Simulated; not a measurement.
# V_Ca in CaI2 (P-3m1), charge 0, part 2 of 3

Aim: the structure, spin and electronic states of V_Ca in CaI2 (P-3m1) with charge 0. The model is a cell of 54 host atoms with 1 Ca taken out.

Plane-wave PAW DFT, PBEsol and PBEsol with spin-orbit coupling; relaxation and single points of a defect supercell.

So far. Step 2 (Relaxation, PBEsol): After 100 cycles the residual stands at 0.24, against 0.22 at cycle 51 and a least value of 0.033. The cap of 100 cycles in the input ended the loop. Step 3 (Relaxing the atoms): Among the atoms that came to bonding distance: I52–I51 3.30 Å (from 4.36); I27–I29 3.30 Å (from 4.36).

## Step 4: Single point on the relaxed structure

Level of this step: plane-wave PAW DFT, PBEsol; single point of a supercell; PAW set soft_1.

The energy is taken again at one point at (¼, ¼, ¼), on the same structure. This run also reports how far each state near the gap is spread, and the spin density at the nuclei.

The sampling is now one point at (¼, ¼, ¼).

The input, q0_M2.semi/input.yaml:

```yaml
crystal:
  checkpoint: "../q0_M2.relax_smeared.run"
  host: checkpoint
basis:
  ecutwfc: 420
  xc_grid: 2
hamiltonian:
  xc: pbesol
  pseudopotentials: { kind: paw, paw: { folder: soft_1 }, xc_functional: pbe }
kpoints:
  mp_grid: { grid: [1, 1, 1], shift: [0.25, 0.25, 0.25] }
magnetization:
  spin_polarized: true
  initial_magnetization: 2
  spin_locking: { lock_magnetization: hard }
scf:
  occupations: { method: fermi_dirac, width: 0.01 }
  max_iter: 100
output:
  forces: true
  charged_corrections:
    epsilon: [3.92, 3.92, 3.49]
    static_epsilon: [6.75, 6.75, 4.08]
    defect_position: [0.666667, 0.666667, 0.5]
  eigenvalues: true
  eigenstates: { localisation: true }
  populations: true
  efg: {}
  write_density: true
  write_potential: true
  volumetric_format: npy
checkpoint:
  read: "../q0_M2.relax_smeared.run"
  write: "../q0_M2.semi.run"
  compress: false
  write_wavefunctions: false
  write_every: 100000
```

The run is started by

```sh
dft run input.yaml --threads 6 --pin off --max-ram 65945MiB --backend cuda --events-out ev --progress --plain --runs-dir out
```

Numbers of over 12 decimals in the logs are rounded to 6 here.

What it wrote:

```text
[...]
crystal.checkpoint: the structure is that of <dir>, a `relax` run, at its step 11: its result, under pbesol at a charge of 0 e; 53 atoms read, 0 with a starting moment; crystal.structure_sha256 for this input is
I: output.efg is read without spin–orbit coupling, which moves field gradients at and beside such atoms by some per cent and up to a factor of two; PAW files take it under magnetization.noncollinear and magnetization.spin_orbit
[...]
GPU FFT provider: cuFFT
GPU libraries: cuBLAS 13.8.2, cuFFT 12.4.0, cuSOLVER 12.3.4
Crystal: 53 atoms, lattice volume = 2182.153 Å³
Basis set: ecut = 420 eV, 42707 PW (Γ), exchange–correlation on 180×180×192 points (8 copies of the dense FFT grid, shifted against one another)
Bands: 471, of which v1, the nominal top of the filled ones, is band 391 counted from 1 (390 counted from 0)
Symmetry: 1 space group operations
[...]
k-points: 1
[...]
Stability of the state it starts from, as read at its close in the collinear treatment: not read negative (Ritz values of 1 − χ₀K, real part plus size of imaginary part, from 1.0 to 1.1, by its mixing steps under no symmetry); [...]
Starting moments: Σ|m| = 2 μB on 53 of 53 sites; this step starts from the density that it was given
[...]
GPU buffer pool allocated for 777600 grid points (all kernels)
[...]
iter 1 solved again at ethr=2.10e-6 eV; its pass at ethr=3.10e-3 eV (dr2=1.64e-2 eV) is discarded
[...]
SCF iter   7: F=-298140.656419 eV  HF=-298140.656419 eV  |F-HF|=4.01e-8  |Δ(HF+E_count)|=   2.56e-7  Δρ=3.21e-7 (↑3.06e-7 ↓3.21e-7)  dr2=1.61e-8  dr2_m=6.80e-11  M=2.000 μB ∫|m|=2.194 μB  ethr=1.28e-11  ⟨swp⟩=10.5  Hψ=6485  notcnv=0
SCF 1 converged in 7 iterations: F = -298140.656419 eV  dr2 = 1.61e-8
[...]
SCF converged after 7 iterations
[...]
Magnetization: 2.0000 μB (392.0000 up, 390.0000 down)
Absolute magnetization: 2.1308 μB (∫|ρ↑−ρ↓|, with the PAW one-centre terms)
[...]
Per-site moments (μB) at R_I (Å): [(7.080380443368653e-5, 1.278106), (0.000478274, 1.277632), (0.00360871, 1.264187), [... 50 left out ...]
Free energy (F): -298140.656419 eV
[...]
Internal energy: -298140.656419 eV  (E = F + TS)
E sigma→0 (E₀):  -298140.656419 eV
Fermi energy:    4.184762 (↑ 5.782949, ↓ 4.178286) eV
[...]
--- Forces (eV/Å), atoms counted from 1 ---
  atom   1  Ca    -0.00104398     0.00121423     0.00705786
  atom   2  I     -0.00142402     0.00044110     0.02608801
  [... 13 atoms left out ...]
  atom  16  Ca     0.01416186     0.00384203    -0.02389278
  [... 10 atoms left out ...]
  atom  27  I      0.03053499    -0.00360646    -0.02565603
  [... 1 atom left out ...]
  atom  29  I     -0.01870580     0.02134916     0.03151518
  [... 3 atoms left out ...]
  atom  33  I      0.01851841    -0.01263971     0.00091344
  atom  34  Ca    -0.00865771    -0.00533427     0.01526414
  [... 5 atoms left out ...]
  atom  40  Ca    -0.00107061     0.00949682     0.01440767
  [... 5 atoms left out ...]
  atom  46  Ca     0.00041984    -0.01372682    -0.02316608
  atom  47  I     -0.02415673     0.01675823    -0.00248660
  [... 3 atoms left out ...]
  atom  51  I      0.02307633    -0.02229056    -0.03202743
  atom  52  I     -0.03097189     0.00008070     0.02702814
  [... 1 atom left out ...]
  max |Σ_I F_I| component: 6.76e-6 eV/Å
--- PAW observables at the nuclei: V_zz in 10²¹ V/m², potentials from the cell's mean, atoms counted from 1 ---
  [... 30 lines on atoms farther from the defect left out ...]
  atom  16  Ca V_zz =    -1.117739   η = 0.8268   by run symmetry: allowed
            electrostatic potential = -2211.584693 V   contact ρ = 41548.480323 e/Å³   contact ρ_s (e/Å³): all electrons -0.018190, valence -0.018386
  [... 20 lines on atoms farther from the defect left out ...]
  atom  27  I  V_zz =   +55.673942   η = 0.0335   by run symmetry: allowed
[...]
atom  29  I  V_zz =   +55.735764   η = 0.0297   by run symmetry: allowed
[...]
atom  33  I  V_zz =   -11.443635   η = 0.2273   by run symmetry: allowed
[...]
atom  34  Ca V_zz =    -1.118831   η = 0.8064   by run symmetry: allowed
[...]
atom  40  Ca V_zz =    -1.124111   η = 0.7745   by run symmetry: allowed
[...]
atom  46  Ca V_zz =    -1.130541   η = 0.7741   by run symmetry: allowed
[...]
atom  47  I  V_zz =   -11.436536   η = 0.2257   by run symmetry: allowed
[...]
atom  51  I  V_zz =   +55.689599   η = 0.0304   by run symmetry: allowed
[...]
atom  52  I  V_zz =   +55.823673   η = 0.0333   by run symmetry: allowed
[...]
--- Band table (eV) ---
[...]
--- Löwdin populations: 53 sites ---
  site symbol       q [e]    m [muB]
     0     Ca      8.4817     0.0000
     1      I     17.5973     0.0006
  [... 13 atoms left out ...]
    15     Ca      8.4768    -0.0003
  [... 10 atoms left out ...]
    26      I     17.2939     0.4616
  [... 1 atom left out ...]
    28      I     17.2935     0.4620
  [... 3 atoms left out ...]
    32      I     17.6188     0.0252
    33     Ca      8.4768    -0.0004
  [... 5 atoms left out ...]
    39     Ca      8.4769    -0.0004
  [... 5 atoms left out ...]
    45     Ca      8.4769    -0.0004
    46      I     17.6187     0.0249
  [... 3 atoms left out ...]
    50      I     17.2932     0.4619
    51      I     17.2933     0.4626
  [... 1 atom left out ...]
  spilling = 0.007144 (of n_electrons = 782.000000)
```

Elapsed: 14 s, on 1 × NVIDIA H100 80GB HBM3 with 6 threads of AMD EPYC 7R13 (Zen 3), shared host; peak memory 2.1 GiB; 57 s of CPU time.

Under PBEsol at one point at (¼, ¼, ¼) the largest force component on this structure is 0.04 eV/Å.

States next to the filling edge at the first k-point, on the run's own zero (eigenstates.tsv). The participation number counts the atoms that a state is spread over, of 53; bands count from 0.

```csv
spin,band,energy (eV),occupation,participation,largest share on,share
down,384,3.563,1.00,28.8,I26,0.05
down,385,3.622,1.00,23.6,I47,0.10
down,386,3.692,1.00,18.1,I33,0.12
down,387,3.731,1.00,17.8,I33,0.13
down,388,3.929,1.00,4.5,I47,0.33
down,389,3.986,1.00,5.6,I33,0.30
down,390,4.371,0.00,5.6,I29,0.22
down,391,4.439,0.00,4.9,I52,0.23
down,392,7.578,0.00,20.9,Ca1,0.07
down,393,7.578,0.00,21.1,Ca31,0.07
down,394,7.688,0.00,15.6,Ca4,0.12
up,386,3.661,1.00,26.0,I41,0.07
up,387,3.710,1.00,17.6,I47,0.14
up,388,3.811,1.00,8.9,I27,0.16
up,389,3.873,1.00,9.8,I47,0.16
up,390,3.904,1.00,8.6,I33,0.21
up,391,3.996,1.00,6.2,I33,0.27
up,392,7.577,0.00,21.6,Ca43,0.07
up,393,7.577,0.00,20.9,Ca31,0.07
up,394,7.679,0.00,16.1,Ca4,0.12
up,395,7.700,0.00,16.8,Ca22,0.10
up,396,7.818,0.00,7.2,Ca4,0.25
```

Under PBEsol at one point at (¼, ¼, ¼), the highest filled state is spin up, spread over 6 of 53 atoms, and the lowest empty one, 0.37 eV above it, is spin down, spread over 6 of 53 atoms.

Valence electrons by atom (Löwdin), nearest atoms first, with the excess over far atoms of the same element, which can also hold differences between inequivalent host sites (the log counts sites from 0):

```csv
atom,distance from the centre (Å),electrons,excess
I51,2.56,17.293,-0.301
I29,2.57,17.293,-0.301
I27,2.60,17.294,-0.301
I52,2.63,17.293,-0.301
I47,3.49,17.619,0.024
I33,3.49,17.619,0.024
Ca16,4.37,8.477,-0.004
Ca46,4.38,8.477,-0.004
```

The largest moments in the atoms' spheres: I52 0.33, I29 0.33, I51 0.33, I27 0.33, I33 0.02, I47 0.02 μB.

Contact couplings A = (2/3) μ0 ge μB gN μN ρs / (2S h), for each element's most abundant magnetic isotope:

```csv
atom,isotope,distance from the centre (Å),contact spin density (e/Å³),A (MHz)
I51,127I,2.56,0.920,61.4
I29,127I,2.57,0.909,60.7
I52,127I,2.63,0.866,57.8
I27,127I,2.60,0.863,57.6
I36,127I,5.93,0.0805,5.4
I44,127I,5.94,0.0757,5.0
I45,127I,5.21,0.0539,3.6
I35,127I,5.23,0.0528,3.5
I33,127I,3.49,-0.0445,-3.0
I47,127I,3.49,-0.0436,-2.9
```

Spin density in the ab plane at fractional z = 0.500, through the centre, with atoms of Ca within 0.45 Å of it.

Ten even steps from '0' (-0.15 × 1e-2 e/Å³) to '9' (3.75 × 1e-2 e/Å³), each cell a mean:
```
0000000000000000000000000000000000000
0000000000000000000000000000122200000
0000000000000000000000000002564100000
0000000000000000000000000126751012210
0000000000000000000000000134201476200
0000000000000000000000000110026984100
0000000000000000000000000000145521000
0000000000000000000000000000121100000
0000000000000000012321000000000000000
0000000000000000257630000000000000000
0000000000000002598300221000000000000
0000000000000013541026531000000000000
0000000000000011100477410000000000000
0000000000000000002443100000000000000
0000000000000000011100000000000000000
0000000000000000000000000000000000000
0000000000000000000000000000000000000
0000000000000000000000000000000000000
0000000000000000000000000000000000000
0000000000000000000000000000000000000
0000000000000000000000000000000000000
0000000000000000000000000000000000000
0000000000000000000000000000000000000
0000000000000000000000000000000000000
```
Columns run along a (13.3 Å), rows up along b (13.3 Å). Atoms in or near the plane, at fractional coordinates: Ca at (0.01, 0.01), Ca at (0.00, 0.34), Ca at (0.99, 0.67), Ca at (0.34, 0.00), Ca at (0.32, 0.32), Ca at (0.34, 0.67), Ca at (0.67, 0.00), Ca at (0.67, 0.34).

Electrostatic potential energy in the ab plane at fractional z = 0.500, through the centre, with atoms of Ca within 0.45 Å of it. With pseudopotentials it is smooth inside the atoms' cores, unlike the true potential.

Ten even steps from '0' (-52 eV) to '9' (10 eV), each cell a mean:
```
1478999997400268999998510158999998741
7899999987656789999998656789999998877
9999999998889999999999889999999999999
9999999999999999999999999999999999999
9999999999999999999999999999999999999
8888999999998888899999999999999889999
4468999999875346899999999999999999986
0168999998720037899999999999999999741
1589999998511368999999999999999998620
7899999998767899999999999999999998766
9999999999899999989999999999999999889
9999999999999999999999999999999999999
9999999999999999999999999999999999999
8788999999999888999999998888899999999
3257899999875468899999875336899999985
0058999998510047999998730026899999730
1579999986100378999998621368999998620
7899999986435799999998767899999998766
9999999988889999999999999999999999889
9999999999999999999999999999999999999
9999999999999999999999999999999999999
8777899999998888999999999888999999999
2136899999875346899999986457899999986
0037899998620026899999740026899999850
```
Columns run along a (13.3 Å; values clipped at the 3rd and 97th percentile), rows up along b (13.3 Å). Atoms in or near the plane, at fractional coordinates: Ca at (0.01, 0.01), Ca at (0.00, 0.34), Ca at (0.99, 0.67), Ca at (0.34, 0.00), Ca at (0.32, 0.32), Ca at (0.34, 0.67), Ca at (0.67, 0.00), Ca at (0.67, 0.34).

Valence density in the ab plane at fractional z = 0.500, through the centre, with atoms of Ca within 0.45 Å of it. It is the smooth field of the valence electrons, not physical close to the nuclei.

Ten steps, logarithmic in the rise over the least value, from '0' (0.0 e/Å³) to '9' (6.4 e/Å³), each cell a mean:
```
8741111113799852111113689862111111478
4211111113566421111112566421222212345
1111111111221111121111111122333222211
1011111111111111111100001123332222221
1000111111111111111000000122222333221
2221111111111232110000000011123333211
7753111111146774200000000001122322235
9862111111489974111100000000111111378
8631111113688752122211000000000012589
4211111112455322233221100000000012455
1111111111111112333222111000000011221
1111111111001122332223221100001111111
1111111111111112222333221100011112111
2332111111111222122332212232111121111
8863111111246653112221246775311111136
9963111113689973111111479985211111479
8631111125899851111012588852111112589
4211111125776311111012455311111112456
1111111112221111111111111111111111111
1111111111111111111111111111111111111
1111111111111111111111111111111111111
3443111111111232111111111222111111111
8875211111146775211111135764210111136
9974111112589985111111479985211111269
```
Columns run along a (13.3 Å), rows up along b (13.3 Å). Atoms in or near the plane, at fractional coordinates: Ca at (0.01, 0.01), Ca at (0.00, 0.34), Ca at (0.99, 0.67), Ca at (0.34, 0.00), Ca at (0.32, 0.32), Ca at (0.34, 0.67), Ca at (0.67, 0.00), Ca at (0.67, 0.34).

(Part 2 of 3 ends here.)

[Logs are printed without paths, hosts, clocks, repeated set-up lines and the standing remarks that a program may print on its own settings, such as how far it seeks lower states.]

[Hosts, paths, dates, database ids (printed as entryN), source tags and the programs' standing remarks are cut or masked in the printed files.]

[A defect's name tells the site on which it was built; relaxed atoms can leave that site.]

[For some hosts the program warned that the k-mesh of the response run may be too coarse for force constants and the static dielectric constant; such warnings are not shown here.]
